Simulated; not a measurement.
# From LDA to G0W0: Sr2TaGaO6 (I4/m)

Aim: the quasiparticle gap of Sr2TaGaO6 (I4/m), starting from LDA.

Method: LDA, then G0W0 on it, plane waves, PAW.

Most raw output is cut from this account.

In doubt: masses and optical values from hybrid runs of this build are listed as unsure (in some of the runs), which bears on the screening that GW takes from such a start.

### 1. Set-up

The structure is tetragonal, space group I4/m (No. 87). The conventional cell has a = 5.575 Å, b = 5.575 Å, c = 7.895 Å, α = 90.00°, β = 90.00°, γ = 90.00°. Nearest to Sr lie 12 O at 2.70 to 2.89 Å. Nearest to Ta lie 6 O at 1.97 to 1.98 Å. Nearest to Ga lie 6 O at 1.97 to 1.98 Å. Nearest to O lie 1 Ga at 1.97 Å and 1 Ta at 1.97 Å and 4 Sr at 2.79 Å. Nearest to O lie 1 Ga at 1.98 Å and 1 Ta at 1.98 Å and 4 Sr at 2.70 to 2.89 Å. Farther neighbours and most contacts between anions are not listed.

The cell and positions come from the Crystallography Open Database and are kept as given unless a step says otherwise. Spin-orbit coupling is left out unless a step names it.

The logs state that the PAW files were generated under PBE.

### 2. Bands along the symmetry lines

Levels along a band path and on the mesh show where this functional puts the band edges.

This step: DFT, LDA, plane waves, PAW; PAW set soft_1.

input.yaml

```yaml
crystal:
  lattice:
    - [-2.787695, 2.787695, 3.94745]
    - [2.787695, -2.787695, 3.94745]
    - [2.787695, 2.787695, -3.94745]
  atoms:
    - { symbol: Sr, position: [0.75, 0.25, 0.5] }
    - { symbol: Sr, position: [0.25, 0.75, 0.5] }
    - { symbol: Ta, position: [0.5, 0.5, 0.0] }
    - { symbol: Ga, position: [0.0, 0.0, 0.0] }
    - { symbol: O, position: [0.2499, 0.2499, 0.0] }
    - { symbol: O, position: [0.7501, 0.7501, 0.0] }
    - { symbol: O, position: [0.2327, 0.2671, 0.4998] }
    - { symbol: O, position: [0.2671, 0.7673, 0.0344] }
    - { symbol: O, position: [0.7673, 0.7329, 0.5002] }
    - { symbol: O, position: [0.7329, 0.2327, 0.9656] }
kpoints:
  mp_grid: { grid: [6, 6, 6] }
  band_path:
    path:
      - [[0.0, 0.0, 0.0], [0.0, 0.0, 0.5], [0.25, 0.25, 0.25], [0.0, 0.5, 0.0], [0.0, 0.0, 0.0], [0.5, 0.5, -0.5], [0.37468013, 0.62531987, -0.37468013]]
      - [[-0.37468013, 0.37468013, 0.37468013], [0.0, 0.0, 0.0]]
      - [[0.0, 0.0, 0.5], [-0.24936026, 0.24936026, 0.5]]
      - [[0.5, 0.5, -0.24936026], [0.5, 0.5, -0.5]]
    npoints: 10
hamiltonian:
  xc: lda
  pseudopotentials: { kind: paw, paw: { folder: soft_1 }, xc_functional: pbe }
scf:
  occupations: { method: fermi_dirac, width: 0.02 }
  n_extra_bands: 7
output:
  eigenvalues: true
  forces: true
  stress: true
  write_density: true
  write_potential: true
  elf: true
  volumetric_format: npy
```

The run is started by

```sh
$ dft run input.yaml --threads 4 --pin off --max-ram 138240MiB --backend cuda --events-out ev --progress --plain --runs-dir out --devices 1 --max-vram 26GiB
```

Elapsed: 11 s, on 1 × NVIDIA H100 80GB HBM3 (shared by 3 runs) with 4 threads of AMD EPYC 7R13 (Zen 3), shared host; peak memory 1 GiB.

This step gave:

```
pressure             : -6.410 GPa
filled bands         : 41
gap                  : 3.980 eV
valence top at       : Γ
conduction bottom at : Γ
least direct gap     : 3.980 eV
```

Over mesh and path the gap is 3.980 eV, direct, at k = Γ. The pressure in this cell is -6 GPa; the cell is kept.

The electronic bands at the labelled points (eV, zero at the top of the highest nominally filled band):

```csv
point,band 38,band 39,band 40,band 41,band 42,band 43,band 44,band 45
Γ,-0.58,-0.08,0.00,0.00,3.98,3.98,4.01,5.08
halfway,-0.89,-0.56,-0.54,-0.03,4.06,4.58,4.59,5.94
X,-1.44,-0.96,-0.96,-0.06,4.16,4.79,5.19,5.52
halfway,-1.13,-1.07,-1.04,-0.19,4.29,4.94,5.01,5.69
P,-1.45,-1.18,-0.54,-0.54,4.62,4.62,5.03,5.98
halfway,-0.93,-0.69,-0.60,-0.55,4.52,4.53,4.81,6.46
N,-0.65,-0.56,-0.45,-0.43,4.37,4.43,4.50,7.14
halfway,-0.52,-0.39,-0.36,-0.20,4.20,4.25,4.29,6.01
Γ,-0.58,-0.08,0.00,0.00,3.98,3.98,4.01,5.08
halfway,-0.88,-0.55,-0.55,-0.07,4.08,4.59,4.59,5.93
M,-1.52,-0.93,-0.93,-0.09,4.17,5.16,5.20,5.20
halfway,-1.36,-1.09,-0.88,-0.14,4.23,5.14,5.16,5.32
S,-1.11,-1.06,-0.76,-0.29,4.33,4.98,5.04,5.75
jump to S0,-1.11,-1.06,-0.76,-0.29,4.33,4.98,5.04,5.75
halfway,-0.62,-0.44,-0.43,-0.25,4.32,4.36,4.44,6.29
Γ,-0.58,-0.08,0.00,0.00,3.98,3.98,4.01,5.08
jump to X,-1.44,-0.96,-0.96,-0.06,4.16,4.79,5.19,5.52
halfway,-1.12,-1.09,-0.98,-0.18,4.29,4.84,5.19,5.60
R,-1.42,-1.17,-0.54,-0.52,4.59,4.62,5.20,5.84
jump to G,-1.42,-1.17,-0.54,-0.52,4.59,4.62,5.20,5.84
halfway,-1.09,-1.08,-1.01,-0.20,4.29,5.01,5.20,5.46
M,-1.52,-0.93,-0.93,-0.09,4.17,5.16,5.20,5.20
```

Electrostatic potential energy in the ac plane of the conventional cell at fractional y = 0.000, with atoms of Sr and Ta and Ga and O within 0.2 Å of it. With pseudopotentials it is smooth inside the atoms' cores, unlike the true potential.

Ten even steps from '_' (-112 eV) to '@' (15 eV), each cell a mean:
```
@@@@@@@@@@@@@@@@@@@@@@@@@@@@@@
@@@@@@@@@@@@@@@@@@@@@@@@@@@@@@
@@@@@@@@@@@@%%%%%%@@@@@@@@@@@@
##@@@@@@@@%%**--==##@@@@@@@@%%
**##@@@@@@##..____++%%@@@@%%**
**##@@@@@@##..____++%%@@@@%%**
##%%@@@@@@%%++::==##@@@@@@@@##
%%@@@@@@@@@@%%%%%%@@@@@@@@@@%%
**##%%@@@@@@@@@@@@@@@@@@@@%%**
==++##@@@@@@@@@@@@@@@@@@%%**==
==++##@@@@@@@@@@@@@@@@@@%%**==
++**%%@@@@@@@@@@@@@@@@@@%%##++
##%%@@@@@@@@@@@@@@@@@@@@@@%%##
%%@@@@@@@@@@%%**##%%@@@@@@@@%%
**%%@@@@@@%%--__..**@@@@@@@@##
++##@@@@@@##..____==%%@@@@%%**
**%%@@@@@@%%--__..**@@@@@@@@##
%%@@@@@@@@@@##**##%%@@@@@@@@@@
@@@@@@@@@@@@@@@@@@@@@@@@@@@@@@
@@@@@@@@@@@@@@@@@@@@@@@@@@@@@@
@@@@@@@@@@@@@@@@@@@@@@@@@@@@@@
```
Columns run along a (5.6 Å; values clipped at the 3rd and 97th percentile), rows up along c (7.9 Å), edges of the conventional cell, whose origin can differ from the input's. Atoms in or near the plane, at fractional coordinates: Sr at (0.50, 0.75), Sr at (0.50, 0.25), Ta at (0.00, 0.50), Ga at (0.00, 0.00), O at (0.00, 0.25), O at (0.00, 0.75).

ELF in the ac plane of the conventional cell at fractional y = 0.000, with atoms of Sr and Ta and Ga and O within 0.2 Å of it. It is the smooth field of the valence electrons, not physical close to the nuclei.

Ten even steps from '_' (0.02) to '@' (0.82), each cell a mean:
```
____....______________......__
......______......______......
==--..____::**%%##==____..--==
@@%%++....##@@@@@@@@--__--##@@
**@@%%::::@@%%--**@@**..++@@##
**@@%%::::@@%%::++@@**..++@@##
%%%%**....##@@@@@@@@--__==%%%%
==--::____::**%%##==____..::==
##++..______..::..______..--**
++%%==....__________....::####
::%%++....__________....::%%++
####--....____________....**%%
++--..______--====..______::==
**++--..__==%%@@@@**..__::++**
%%@@##::::%%@@**%%@@++__++@@%%
++@@%%::--@@##..==@@**..**@@##
%%@@##..::%%@@**##@@++__==@@@@
%%**--____++@@@@@@##::__::++##
::::..______--++==..______..::
__....__________________....__
____....______________......__
```
Columns run along a (5.6 Å), rows up along c (7.9 Å), edges of the conventional cell, whose origin can differ from the input's. Atoms in or near the plane, at fractional coordinates: Sr at (0.50, 0.75), Sr at (0.50, 0.25), Ta at (0.00, 0.50), Ga at (0.00, 0.00), O at (0.00, 0.25), O at (0.00, 0.75).

### 3. G0W0 on the 4×4×4 mesh

G0W0 replaces the xc potential by a self-energy built once from the orbitals of the start. Levels are corrected in the window of bands that the input names, at points of the mesh.

This step: G0W0 on LDA, plane waves, PAW.

input.yaml

```yaml
crystal:
  lattice:
    - [-2.787695, 2.787695, 3.94745]
    - [2.787695, -2.787695, 3.94745]
    - [2.787695, 2.787695, -3.94745]
  atoms:
    - { symbol: Sr, position: [0.75, 0.25, 0.5] }
    - { symbol: Sr, position: [0.25, 0.75, 0.5] }
    - { symbol: Ta, position: [0.5, 0.5, 0.0] }
    - { symbol: Ga, position: [0.0, 0.0, 0.0] }
    - { symbol: O, position: [0.2499, 0.2499, 0.0] }
    - { symbol: O, position: [0.7501, 0.7501, 0.0] }
    - { symbol: O, position: [0.2327, 0.2671, 0.4998] }
    - { symbol: O, position: [0.2671, 0.7673, 0.0344] }
    - { symbol: O, position: [0.7673, 0.7329, 0.5002] }
    - { symbol: O, position: [0.7329, 0.2327, 0.9656] }
kpoints:
  mp_grid: { grid: [4, 4, 4] }
hamiltonian:
  xc: lda
  pseudopotentials: { kind: paw, source: dft }
scf:
  occupations: { method: fixed }
gw:
  n_empty_bands: 2063
  ecut_chi: 380
  qp_bands: [v3, c3]
  qp_kpoints: band_edges
  screening: { model: contour_deformation }
```

Elapsed: 8.5 min, on 1 × NVIDIA H100 80GB HBM3 (shared by 3 runs) with 4 threads; peak memory 15 GiB.

Numbers from this step:

```
bands summed                                    : 2115
RPA ε∞ on this mesh (eigenvalues)               : 4.424, 4.424, 4.440
plane waves in the screening matrix             : 2085
q-points in the mesh                            : 64
G0W0 gap over the corrected points              : 5.977 eV
k of the valence top                            : 0, 0, 0
k of the conduction bottom                      : 0, 0, 0
starting gap on the mesh                        : 3.978 eV
Z at the valence top                            : 0.7487
Z at the conduction bottom                      : 0.8024
least direct G0W0 gap over the corrected points : 5.977 eV
```

Over all 14 irreducible mesh points the G0W0 gap is 5.977 eV, direct, at k = Γ. The LDA gap of this run on the mesh is 3.978 eV. The two states that bound the G0W0 gap lie that far apart at the start, so the correction of the gap is 5.977 − 3.978 = +1.999 eV. The start of this run differs from the step before in mesh (6×6×6 and 4×4×4), files (soft_1 PAW and hard PAW) and plane-wave cutoff (420 eV and 1020 eV).

Labels follow the order of the start: v1 is the top filled band, c1 the lowest empty one; levels that stay degenerate share a row, the window can cut a multiplet, doubted levels are not marked in this list, bands outside the window were not corrected, and the list may be a part of the corrected levels. The levels before and after the correction (eV, zero at the valence-band top of each column):

```csv
,conduction bottom,valence top
Kohn-Sham,3.98,0.00
G0W0,5.98,0.00
```

```csv
,level,occupation,energy (eV)
Kohn-Sham,Γ v3,2,-0.083
Kohn-Sham,Γ v2-v1,2,0.000
Kohn-Sham,Γ c1-c2,0,3.978
Kohn-Sham,Γ c3,0,4.007
G0W0,Γ v3,2,-0.081
G0W0,Γ v2-v1,2,0.000
G0W0,Γ c1-c2,0,5.977
G0W0,Γ c3,0,6.008
```

The parts of the quasiparticle energy for the two states that bound the G0W0 gap, in eV on the run's own scale (QP = start + Σx + Σc − Vxc, with Σc at the quasiparticle energy):

```csv
edge,k,band,start,Σx,Σc,Vxc,Z,QP
valence top,Γ,51,10.538,−26.076,3.993,−21.033,0.749,9.487
conduction bottom,Γ,53,14.515,−13.089,−4.869,−18.907,0.802,15.465
```

### 4. Spin-orbit coupling in LDA

This run has two-component orbitals with spin-orbit coupling.

This step: DFT, LDA with spin-orbit coupling, plane waves, PAW; PAW set soft_1.

Changes to input.yaml since step 3:

```diff
@@ -17,13 +17,30 @@
 kpoints:
-  mp_grid: { grid: [4, 4, 4] }
+  mp_grid: { grid: [6, 6, 6] }
+  band_path:
+    path:
+      - [0.0, 0.0, 0.0]
+      - [0.0, 0.0, 0.5]
+      - [0.25, 0.25, 0.25]
+      - [0.0, 0.5, 0.0]
+      - [0.5, 0.5, -0.5]
+      - [0.37468013, 0.62531987, -0.37468013]
+      - [-0.37468013, 0.37468013, 0.37468013]
+      - [-0.24936026, 0.24936026, 0.5]
+    npoints: 1
 hamiltonian:
   xc: lda
-  pseudopotentials: { kind: paw, source: dft }
+  pseudopotentials: { kind: paw_fr, paw: { folder: soft_1 }, xc_functional: pbe }
 scf:
   occupations: { method: fixed }
-gw:
-  n_empty_bands: 2063
-  ecut_chi: 380
-  qp_bands: [v3, c3]
-  qp_kpoints: band_edges
-  screening: { model: contour_deformation }
+  n_extra_bands: 14
+magnetization:
+  noncollinear: true
+  spin_orbit: true
+output:
+  eigenvalues: true
+  forces: true
+  stress: true
+  write_density: true
+  write_potential: true
+  elf: true
+  volumetric_format: npy
```

Wall time 8.8 s (1 × NVIDIA H100 80GB HBM3 (shared by 3 runs) with 4 threads); peak memory 1.4 GiB; 21 s of CPU time.

This step gave:

* pressure: -6.505 GPa
* gap: 3.876 eV
* valence top at: Γ
* conduction bottom at: Γ
* least direct gap: 3.876 eV

Over mesh and listed points the gap is 3.876 eV, direct, at k = Γ. The pressure in this cell is -7 GPa; the cell is kept. LDA+SOC against LDA: 3.876 − 3.980 = −0.104 eV, with the same mesh, set of files (read in its fully relativistic form for the spin-orbit run) and cutoff, and both edges at the same k points. The spin-orbit run sees mesh and listed points alone, so its gap is an upper bound: the coupling can move an edge off these points, and the change over the zone, its sign included where it is small, is not known.

### 5. The runs together

Each gap is the least one over the points named; times are wall times on shared hosts, not benchmarks. A G0W0 time includes the run's own self-consistent start. Runs with listed points see these and the mesh alone, so an edge that moves elsewhere is missed. Rows marked * are further runs, not shown as steps, whose inputs differ from the G0W0 step on the same start in the columns given; solver thresholds can differ too.

```csv
level,mesh,"files, cutoff","bands summed, screening",points,gap (eV),valence top,conduction bottom,least direct gap (eV),time
LDA,6×6×6,"soft_1 PAW, 420 eV",-,mesh and path,3.980,Γ,Γ,3.980,11 s
LDA+SOC,6×6×6,"soft_1 PAW, 420 eV",-,mesh and listed points,3.876,Γ,Γ,3.876,8.8 s
G0W0@LDA*,4×4×4,"hard PAW, 1020 eV","373, 110 eV",all 14 irreducible mesh points,5.751,Γ,Γ,5.751,53 s
G0W0@LDA*,4×4×4,"hard PAW, 1020 eV","781, 190 eV",all 14 irreducible mesh points,5.855,Γ,Γ,5.855,84 s
G0W0@LDA*,4×4×4,"hard PAW, 1020 eV","1288, 270 eV",all 14 irreducible mesh points,5.924,Γ,Γ,5.924,3.2 min
G0W0@LDA,4×4×4,"hard PAW, 1020 eV","2115, 380 eV",all 14 irreducible mesh points,5.977,Γ,Γ,5.977,8.5 min
G0W0@LDA*,6×6×6,"hard PAW, 1020 eV","373, 110 eV",all 36 irreducible mesh points,5.751,Γ,Γ,5.751,7.2 min
```

### 6. Summary of results

| Item | Value |
| --- | --- |
| LDA gap over mesh and path | 3.980 eV, direct, at k = Γ |
| G0W0@LDA gap over all 14 irreducible mesh points | 5.977 eV, direct, at k = Γ |
| LDA+SOC gap over mesh and listed points | 3.876 eV |
| GW settings | 4×4×4 mesh, 2063 empty bands, screening to 380 eV, hard PAW files |
| known limits | finite bands, screening cutoff and k mesh; no spin-orbit coupling in G0W0; d shells not analysed |

**Reading.** Over all 14 irreducible mesh points the G0W0 gap is 5.977 eV, direct, at k = Γ. The LDA gap of this run on the mesh is 3.978 eV. The two states that bound the G0W0 gap lie that far apart at the start, so the correction of the gap is 5.977 − 3.978 = +1.999 eV. The valence state moves by 9.487 − 10.538 = −1.051 eV and the conduction state by 15.465 − 14.515 = +0.950 eV, on the run's own scale; with 373 bands the edge states move by −0.433 and +1.340 eV, so the split between the edges depends on the bands and cutoff. Both edges that LDA shows over mesh and path lie at k points where levels were corrected. Levels at other points were not corrected, so a lower G0W0 gap elsewhere in the zone is not ruled out. From 373 bands and 110 eV to 2115 bands and 380 eV the gap moves by 5.977 − 5.751 = +0.226 eV (rung by rung 5.751, 5.855, 5.924, 5.977 eV); bands and screening cutoff rise together, so their parts are not told apart. A line in one over the bands through the two highest rungs gives 5.977 + (5.977 − 5.924) × 1288 / (2115 − 1288) = 6.060 eV, and through the pair below 5.924 + (5.924 − 5.855) × 781 / (1288 − 781) = 6.030 eV. From the gaps as printed the two differ by 0.030 eV, at the edge of the 0.030 eV asked, so no limit is taken and it is not known. With the 6×6×6 mesh in place of the 4×4×4 mesh and all else as in the G0W0@LDA row with 373 bands, the gap differs by 5.751 − 5.751 = +0.000 eV, and that of the start by 3.978 − 3.978 = +0.000 eV. G0W0 on other starts in this series, not shown as steps and not all at these settings: 6.407 eV on HSE06 (4×4×4, hard PAW, 781 bands, 190 eV) and 6.622 eV on PBE0 (4×4×4, hard PAW, 781 bands, 190 eV). LDA+SOC against LDA: 3.876 − 3.980 = −0.104 eV, with the same mesh, set of files (read in its fully relativistic form for the spin-orbit run) and cutoff, and both edges at the same k points. The spin-orbit run sees mesh and listed points alone, so its gap is an upper bound: the coupling can move an edge off these points, and the change over the zone, its sign included where it is small, is not known. What spin-orbit coupling does to the G0W0 levels was not computed, so no sum with the G0W0 gap is formed. The G0W0 runs are scalar-relativistic. One-shot GW is known to converge slowly in bands for compounds with shallow d shells. The cell holds Ga; the filling of the d shell and its place against the gap were not analysed here. G0W0 is shown with one set of atomic data (hard PAW), so the error from the files is not known here.

[Paths, hosts, dates, memory and timing lines, banners, echoed tables and standing remarks are left out of the program output.]

[Logs are printed without paths, hosts, clocks, repeated set-up lines and the standing remarks that a program may print on its own settings, such as how far it seeks lower states.]

[Runs of the session that timed out or met a known fault of the program may be left out.]

[Cells called generated may have been cut or substituted from an entry of the Crystallography Open Database or the Materials Project.]

[Hosts, paths, dates, database ids (printed as entryN), source tags and the programs' standing remarks are cut or masked in the printed files.]

[Where an RPA ε∞ is given, it is that of the G0W0 mesh and is not shown converged in it. Names of k-points follow the symmetry that the program found, which can be lower than the space group named. Band edges on a path are those of the sampled points; other points can move an edge, and change direct to indirect where valleys lie close.]

[Hybrid gaps are those of their k-mesh and are not shown converged in it.]
